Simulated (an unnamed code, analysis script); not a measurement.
# LaSi₂Ru₃: the energy of a fixed spin moment from the difference of two Fermi levels

LaSi₂Ru₃ is a superconducting metal whose ruthenium atoms form distorted kagome layers. Since ferromagnetism competes with ordinary superconductivity, it is useful to know what a uniform spin moment costs in this compound. A fixed-spin-moment calculation imposes the moment and gives each spin channel its own Fermi level. We show that half the difference of these levels is the slope of the energy curve, and then rebuild the energy at the fourth non-zero moment from the slopes alone.

## From Janak's theorem to the slope

Let f_iσ be the occupation of state i with spin σ, and U the energy of the density functional. Janak's theorem states that, with the orbitals relaxed,

∂U/∂f_iσ = ε_iσ

A calculation with smeared occupations makes a free energy stationary, not U itself:

E = U − w Σ s(f_iσ)

Here w is the smearing width and s the entropy function of the smearing. With N↑ and N↓ fixed separately there are two Lagrange multipliers, the two Fermi levels:

ε_iσ − w s′(f_iσ) = E_Fσ

The bracket in the change of E is therefore the same for all states of one spin, and the sum can be carried out:

dE = Σ (ε_iσ − w s′(f_iσ)) df_iσ = E_F↑ dN↑ + E_F↓ dN↓

So E_Fσ is the cost of adding an electron of spin σ, provided that E is the free energy.

Let M be the moment per cell in units of μB. At fixed electron number N,

N↑ = (N + M)/2, N↓ = (N − M)/2

so that dN↑ = dM/2 and dN↓ = −dM/2. This gives

h ≡ dE/dM = (E_F↑ − E_F↓)/2

A field B acting on the spins adds −μ_B B M to the energy. The total is stationary when

μ_B B = dE/dM = (E_F↑ − E_F↓)/2

The difference of the Fermi levels thus measures the field needed to hold the moment, and it vanishes at a free solution. It is not the exchange splitting. It is the difference in filling of rigid bands less that splitting.

## From the slope to the energy

Exchanging the spin labels turns M into −M and leaves E unchanged. On a smooth branch the slope is therefore odd in M, and h₀ = 0. The energy follows as

E(M) − E(0) = ∫₀ᴹ h dM′

For four intervals of width δM the trapezoid rule gives

E_T = δM [h₀/2 + h₁ + h₂ + h₃ + h₄/2]

To find its error, we expand h about the midpoint of one interval. The odd terms cancel. The second-order term contributes h″δM³/24 to the integral and h″δM³/8 to the trapezoid, which is thus too large by h″δM³/12. The number of intervals in a fixed range goes as 1/δM, so the total error is of order δM², and the next is of order δM⁴.

Doubling the step multiplies the leading error by four. If E_T,2 is the value from every second point, the correction that removes this error is

δ_T = (E_T − E_T,2)/3

Adding it to E_T and collecting terms gives Simpson's rule:

E_S = (δM/3) [h₀ + 4h₁ + 2h₂ + 4h₃ + h₄]

The first term it misses is the quartic one. For h = x⁴ on a pair of intervals centred at zero, Simpson's rule gives 2δM⁵/3 where the integral is 2δM⁵/5. A positive fourth derivative therefore makes the result too high, with a total error of order δM⁴.

## The numbers for LaSi₂Ru₃

| quantity | symbol | value | unit | origin |
| --- | --- | --- | --- | --- |
| step of the moment | δM | 0.675 | μB | set in the calculation |

Constants: μ_B = 5.7884×10⁻⁵ eV/T.

The Fermi levels were computed in the local density approximation (LDA), for the measured cell.

Difference of the Fermi levels, up less down, against the fixed moment per cell (computed: unnamed code, LDA, k mesh 8×8×6, total moment held fixed by two Fermi levels, smearing 0.05 eV):

| point | M (μB) | E_F↑ − E_F↓ (meV) |
| --- | --- | --- |
| 0 | 0 | 0 |
| 1 | 0.6750 | 82.37 |
| 2 | 1.350 | 167.3 |
| 3 | 2.025 | 260.0 |
| 4 | 2.700 | 375.2 |

The field that would hold the last moment is

B₄ = (375.2/2) × 10⁻³ eV / (5.7884×10⁻⁵ eV/T) = 3241 T

This is far beyond any steady laboratory field.

For the energy, the factor 1/2 in h is taken outside the bracket. The slopes are in meV per μB and the step is in μB, so the result is in meV per cell:

E_T = (0.6750/2) × (82.37 + 167.3 + 260.0 + 375.2/2) = 235.3 meV

With every second point,

E_T,2 = (2 × 0.6750/2) × (167.3 + 375.2/2) = 239.6 meV

The correction from the two step widths is

δ_T = (235.3 − 239.6)/3 = −1.43 meV

Simpson's rule gives the corrected value directly:

E_S = (0.6750/3) × (4 × 82.37 + 2 × 167.3 + 4 × 260.0 + 375.2)/2 = 233.9 meV

## Against the directly computed free energy

The reference is the difference of two self-consistent free energies from the same level of calculation. It tests the identity and the integration, not the LDA.

| quantity | model | reference value | unit | model less reference |
| --- | --- | --- | --- | --- |
| free energy at the last moment less that at zero, trapezoid | 235.3 | 234.1 (a) | meV | +1.2 (+0.5 %) |
| free energy at the last moment less that at zero, Simpson | 233.9 | 234.1 (a) | meV | −0.20 (−0.1 %) |

(a) Full calculation: unnamed code, LDA, k mesh 8×8×6, difference of self-consistent free energies, smearing 0.05 eV.

The trapezoid value is too high because the slope curve bends upward. Comparing the two step widths had already shown the sign and the approximate size of this error, without use of the reference.

Simpson's value is low by about 0.2 meV. From the five points alone one would expect it to be too high, since the slope curve bends upward ever more strongly, which suggests a positive fourth derivative. But full calculations at larger moments show that this growth slackens just beyond the last point, so the fourth derivative doesn't keep its sign over the range.

The directly computed free energies at the intermediate moments show where the miss arises: almost all of it comes from the upper half of the range, between the second and the fourth moment. This suggests that the five points don't quite resolve the slope there.

## What the agreement says about the compound

The integral needs a continuous energy curve. If the calculation jumped to a solution with another pattern of site moments and a different energy at the same M, the slopes would miss that step. A crossing at equal energy would leave only a kink, which spoils the error orders of the two rules. The close agreement here supports a single continuous branch from zero to 2.700 μB per cell, with no appreciable energy step.

On that branch the computed unpolarised state is stable against a small uniform moment, since the slope is positive from the start. The response is at first almost linear: doubling the moment from the first point to the second multiplies the level difference by 2.03. By the fourth point the factor is about 4.6 instead of 4, so the electrons resist further polarisation more strongly. The net cost, that of refilling the bands less the gain from exchange, therefore rises faster than the square of the moment. Within the LDA, imposing 2.700 μB on the cell costs 233.9 meV by the Fermi levels alone, and the sampled slopes show no tendency towards a spontaneous ferromagnetic moment.

Measured cost of this study's runs, whether or not they are used above (unnamed code, SCF, LaSi2Ru3, 12 atoms, k-mesh 8×8×6, cutoff 420 eV), on shared hosts:

| level | hardware | runs | wall time |
| --- | --- | --- | --- |
| LDA, spin-polarised | 4 threads of Arm Neoverse V1 | 1 | 51 s |
| LDA | 2 threads of Arm Neoverse V1 | 2 | 22 to 23 s each |
| LDA, spin-polarised | 2 threads of Arm Neoverse V1 | 12 | 84 to 95 s each |

[Starting structures of one or more of these runs were taken from the Crystallography Open Database.]
